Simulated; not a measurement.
# V_P in BP (F-43m), charge +1, part 2 of 2

One charge state (+1) of a vacancy in BP (F-43m), run in a cell of 36 host atoms with 1 P taken out.

Plane-wave PAW DFT, r2SCAN; relaxation and single points of a defect supercell at fixed charge in a uniform background.

So far: The starting structure; Relaxing the atoms, r2SCAN.

## 3. Levels and charges at this geometry

Level of this step: plane-wave PAW DFT, r2SCAN; single point of a charged defect supercell on the structure relaxed with r2SCAN; PAW set soft_1.

The relaxed structure is kept and the sampling changed to a 2×2×2 shifted mesh. This run also reports how far each state near the gap is spread.

The sampling is now a 2×2×2 shifted mesh.

qp1.point/input.yaml reads:

```yaml
crystal:
  checkpoint: "../qp1.relax.run"
  host: checkpoint
total_charge: 1
basis:
  ecutwfc: 500
  xc_grid: 2
hamiltonian:
  xc: r2scan
  pseudopotentials: { kind: paw, paw: { folder: soft_1 } }
kpoints:
  mp_grid: { grid: [2, 2, 2], shift: [0.5, 0.5, 0.5] }
scf:
  occupations: { method: fermi_dirac, width: 0.01 }
  max_iter: 80
output:
  forces: true
  eigenvalues: true
  charged_corrections:
    epsilon: 9.31
    static_epsilon: 9.42
    defect_position: [0.375, 0.583333, 0.583333]
  eigenstates: { localisation: true }
  populations: true
  band_densities: [{ bands: [v1, v1] }, { bands: [c1, c1] }]
  write_density: true
  write_potential: true
  volumetric_format: npy
checkpoint:
  read: "../qp1.relax.run"
  write: "../qp1.point.run"
  compress: false
  write_wavefunctions: false
  write_every: 100000
```

Command:

```
> dft run input.yaml --threads 4 --pin off --max-ram 7536MiB --backend cpu --events-out ev --progress --plain --runs-dir out
```

Numbers of over 12 decimals in the logs are rounded to 6 here.

What it wrote:

```text
[...]
crystal.checkpoint: the structure is that of <dir>, a `relax` run, at its step 6: its result, under r2scan at a charge of 1 e; 35 atoms read, 0 with a starting moment; crystal.structure_sha256 for this input is
[...]
Crystal: 35 atoms, lattice volume = 420.086 Å³
Basis set: ecut = 500 eV, 10687 PW (Γ), exchange–correlation on 96×144×144 points (8 copies of the dense FFT grid, shifted against one another)
Bands: 104, of which v1, the nominal top of the filled ones, is band 69 counted from 1 (68 counted from 0)
Symmetry: 1 space group operations
[...]
k-points: 4 of 8 (time reversal used)
[...]
SCF iter   7: F=-15745.393889 eV  HF=-15745.393889 eV  |F-HF|=1.22e-8  |Δ(HF+E_count)|=   8.05e-7  Δρ=3.68e-6  dr2=8.81e-8  dr2_τ=4.63e-9  ethr=7.25e-11  ⟨swp⟩=13.2  Hψ=3513  notcnv=0
SCF 1 converged in 7 iterations: F = -15745.393889 eV  dr2 = 8.81e-8
[...]
SCF converged after 7 iterations
Free energy (F): -15745.393889 eV
[...]
Internal energy: -15745.393889 eV  (E = F + TS)
E sigma→0 (E₀):  -15745.393889 eV
Fermi energy:    8.829551 eV
[...]
--- Forces (eV/Å), atoms counted from 1 ---
  atom   1  B     -0.31019993     0.02251094     0.02503920
  atom   2  P      0.31562493     0.00195470     0.00371892
  [... 1 atom left out ...]
  atom   4  P      0.08294269    -0.26129061    -0.42933797
  [... 1 atom left out ...]
  atom   6  P      0.09929496     0.12351762    -0.09961385
  [... 1 atom left out ...]
  atom   8  P      0.08477456    -0.43167656    -0.26215621
  [... 7 atoms left out ...]
  atom  16  B     -0.00518137    -0.01838905    -0.01233963
  [... 10 atoms left out ...]
  atom  27  P      0.45433349    -0.29772316    -0.29522454
  atom  28  B     -0.09545727     0.19663652     0.23790496
  atom  29  P      0.25218037    -0.08568939     0.00039992
  [... 2 atoms left out ...]
  atom  32  B     -0.10060224     0.23926914     0.19815959
  atom  33  P      0.25176900     0.00565796    -0.08327868
  atom  34  B     -0.40821486     0.18857769     0.18683749
  [... 1 atom left out ...]
  max |Σ_I F_I| component: 2.81e-3 eV/Å
--- Charged-cell corrections in eV (Makov–Payne, q = +1.000 e, ε = 9.310 of the electrons, 9.420 with the ions) ---
[...]
E_corr1          = +0.289570  (monopole, q²α_M/2εL)
  F Makov-Payne    = n/a  (the rows are of the electrons' constant alone; dft place-levels tells what screens the charge)
[...]
--- Band table (eV) ---
[...]
[... further k-points left out ...]
--- Löwdin populations: 35 sites ---
  site symbol       q [e]
     0      B      3.6114
     1      P      4.2784
  [... 1 atom left out ...]
     3      P      4.2701
  [... 1 atom left out ...]
     5      P      4.2694
  [... 1 atom left out ...]
     7      P      4.2702
  [... 7 atoms left out ...]
    15      B      3.4394
  [... 10 atoms left out ...]
    26      P      4.2319
    27      B      3.4397
    28      P      4.2680
  [... 2 atoms left out ...]
    31      B      3.4397
    32      P      4.2680
    33      B      3.4422
  [... 1 atom left out ...]
  spilling = 0.008845 (of n_electrons = 138.000000)
--- Band densities, each state counted as filled ---
  window                                       electrons  max residual (eV)  cut levels
  bands: [v1, v1]                               2.000000             2.2e-9           0
  bands: [c1, c1]                               2.000000             1.9e-4           0
```

The job ended after 12 s (4 threads of AMD EPYC 7B13 (Zen 3), shared host; peak memory 1.5 GiB; 45 s of CPU time).

Under r2SCAN at a 2×2×2 shifted mesh the largest force component on this structure is 0.45 eV/Å, so it isn't at rest in these settings.

States next to the filling edge at the first k-point, on the run's own zero (eigenstates.tsv). The participation number counts the atoms that a state is spread over, of 35; bands count from 0.

```tsv
spin	band	energy (eV)	occupation	participation	largest share on	share
both	63	6.915	2.00	30.9	B30	0.04
both	64	7.168	2.00	29.5	B9	0.06
both	65	7.248	2.00	30.4	B3	0.04
both	66	7.635	2.00	25.8	B16	0.08
both	67	7.703	2.00	17.7	B32	0.11
both	68	8.010	2.00	29.5	B1	0.05
both	69	9.880	0.00	12.0	B34	0.16
both	70	10.426	0.00	7.3	B28	0.25
both	71	10.454	0.00	5.6	B34	0.31
both	72	11.034	0.00	30.7	P29	0.04
both	73	11.326	0.00	28.4	P27	0.06
```

Under r2SCAN at the first k-point of a 2×2×2 shifted mesh, the highest filled state is spread over 30 of 35 atoms, and the lowest empty one, 1.87 eV above it, is spread over 12 of 35 atoms.

Löwdin populations of the atoms near the centre, and their excess over far atoms of the same element, which can also hold differences between inequivalent host sites (the log counts sites from 0):

```tsv
atom	distance from the centre (Å)	electrons	excess
B28	2.13	3.440	-0.161
B32	2.14	3.440	-0.161
B16	2.16	3.439	-0.162
B34	2.19	3.442	-0.159
P4	3.18	4.270	-0.006
P8	3.18	4.270	-0.005
P29	3.18	4.268	-0.008
P33	3.19	4.268	-0.008
```

Smooth density of the highest filled band in the bc plane at fractional x = 0.375, through the centre, with atoms of P within 0.45 Å of it.

Ten steps, logarithmic in the rise over the least value, from '0' (0.02 × 1e-2 Å⁻³) to '9' (3.19 × 1e-2 Å⁻³), each cell a mean:
```
567888634567887788766777545
445677423446777467755566324
532334344323455356642233355
641124566532223467764201467
753235666665555567776421467
665445666777767777677642356
667666666799888889867764456
678887766899988899986776677
877899666799998899997677678
876799646778999889988655468
765577656667788888887643456
653345677755678899887543677
642112567753357899987532578
752100256753146799997632467
765442035665456789998642356
566665223566776677887654345
456776422356777666666665334
345666312224676446666665323
543333255311356777766654367
753100477630136899865443578
864101467741024689875321478
765322357652124578875311367
766654345665445667776543346
667787534567766787666765445
```
Columns run along b (9.6 Å), rows up along c (9.6 Å). Atoms in or near the plane, at fractional coordinates: P at (0.25, 0.25), P at (0.25, 0.58), P at (0.25, 0.92), P at (0.58, 0.25), P at (0.58, 0.92), P at (0.92, 0.25), P at (0.92, 0.58), P at (0.92, 0.92).

Smooth density of the lowest empty band in the bc plane at fractional x = 0.375, through the centre, with atoms of P within 0.45 Å of it.

Ten steps, logarithmic in the rise over the least value, from '_' (0.000 Å⁻³) to '@' (0.085 Å⁻³), each cell a mean:
```
--==++++++==::--==----------::--++++==--::::..____....
....::::----::..::::....::::::..--==--::......________
____..::--====::::::..____..::--::----::..____________
____..::==++++--==++==::....--==========--::______....
::..__::==++++--==****++--::--==++========--::____..::
----::::--++++--==##%%##++----==****++==++==--::....::
==++==----++++====%%@@@@##++--==**####**======--::::--
++****++++++++====%%@@@@%%**==--++##%%##**======----==
++++******++======**@@@@%%##++::--++######++==----==++
++==++**##**--::--++##%%##**++--::--==****++++==::--++
------==++**==::::==++******++====------========::..--
::....::--==--::::::--====++++++****++==--::::::::::::
::..____......::::::::::::==++**##%%##**++--......::--
--::..________..::----::..--++**%%@@@@%%##++--..__::--
----::..________::------::::==**##@@@@@@%%##++--..::--
==--::..______....::----::::--==**##%%%%%%##++==..::--
----::..______........::::::::----============--::--==
::::..__________....____..::::::::============--::..--
::..____________________..::==++====++++++++++++==::::
==--::____________________::==**##**++============--++
**++==::..________..______..--++****++--::------::--++
####**==::____....::::..____::==******==::........--++
**####**==..__::------::..__::--++****++==..______::==
++**##**++--..----====----::::==++++++====::..____..--
```
Columns run along b (9.6 Å), rows up along c (9.6 Å). Atoms in or near the plane, at fractional coordinates: P at (0.25, 0.25), P at (0.25, 0.58), P at (0.25, 0.92), P at (0.58, 0.25), P at (0.58, 0.92), P at (0.92, 0.25), P at (0.92, 0.58), P at (0.92, 0.92).

Electrostatic potential energy in the bc plane at fractional x = 0.375, through the centre, with atoms of P within 0.45 Å of it. With pseudopotentials it is smooth inside the atoms' cores, unlike the true potential.

Values in eV, 13 rows by 16 columns, each cell a mean:
```
  3   6  -4 -37 -32  -5   5   1 -31 -36 -12   4   5 -18 -39 -23
 -6   9   7 -18 -36 -21   7   9 -10 -34 -28   3  10   1 -29 -36
  3  10  11   8   0   0   8  12  10   3  -1   5  10  10   6  -2
 -2   6   7   5   4  -1   6  12  13  11   6   1   6   6   6   5
  2   4  -4 -30 -20   0   5  11  13  13  11   6   5 -15 -29 -10
 -4   9   3 -29 -40 -19   8  12  13  13  13  12  10  -8 -37 -38
 -1   9  10   3 -12  -8   7  12  13  13  12  13  12   9  -3 -15
  2   8   9   9   7   1   6   9   9  10   7   7  10   9   9   5
 -2   2  -2 -18  -6   0   0   2 -17 -13   1  -1   4 -10 -18  -2
  0   8  -2 -36 -38 -10   7   4 -27 -40 -23   4   6 -14 -40 -34
 -4   9   9  -7 -26 -15   7  10   1 -21 -21   3  10   7 -14 -26
  4   9  10  10   6   3   8  10  10   8   4   6  10  10   9   4
 -4   3   3  -4   3  -2   0   4  -3   1   2  -3   5   0  -2   3
```
Columns run along b (9.6 Å; values clipped at the 3rd and 97th percentile), rows up along c (9.6 Å). Atoms in or near the plane, at fractional coordinates: P at (0.25, 0.25), P at (0.25, 0.58), P at (0.25, 0.92), P at (0.58, 0.25), P at (0.58, 0.92), P at (0.92, 0.25), P at (0.92, 0.58), P at (0.92, 0.92).

## 4. Results

| Item | Value |
| --- | --- |
| charge | +1 |
| total moment | none, the run has no spin polarisation |
| energy gained in the first finished relaxation of this state as set up | 1.45 eV, from the randomly displaced start |
| largest displacement from the ideal sites | 0.22 Å |
| atoms nearest to the centre | B 2.13, B 2.14, B 2.16, B 2.19, P 3.18, P 3.18, P 3.18, P 3.19, P 3.19, P 3.19, P 3.20, P 3.20, P 3.20, P 3.20 Å |
| highest filled state at the first k-point | spread over 30 of 35 atoms |
| lowest empty state at the first k-point | 1.87 eV above it, spread over 12 of 35 atoms |

**Reading.** At charge +1 the cell relaxes by 1.45 eV from its start (a figure that depends in part on that start) in its first finished relaxation; after the last one (r2SCAN) atoms stand up to 0.22 Å from the ideal sites; at the first k-point the highest filled state is spread over 30 of 35 atoms and the lowest empty one lies 1.87 eV above it. The energy fell by 1.452 eV from the randomly displaced start; against the sites as typed, B34 ends farthest off, by 0.22 Å, once the mean shift is taken out. Keep in mind: the images are only 6.4 Å apart; r2SCAN makes the gap too small and tends to spread out bound carriers; force components of up to 0.45 eV/Å remain in a run at the final settings.

[Logs are printed without paths, hosts, clocks, repeated set-up lines and the standing remarks that a program may print on its own settings, such as how far it seeks lower states.]

[Hosts, paths, dates, database ids (printed as entryN), source tags and the programs' standing remarks are cut or masked in the printed files.]

[A defect's name tells the site on which it was built; relaxed atoms can leave that site.]

[For some hosts the program warned that the k-mesh of the response run may be too coarse for force constants and the static dielectric constant; such warnings are not shown here.]
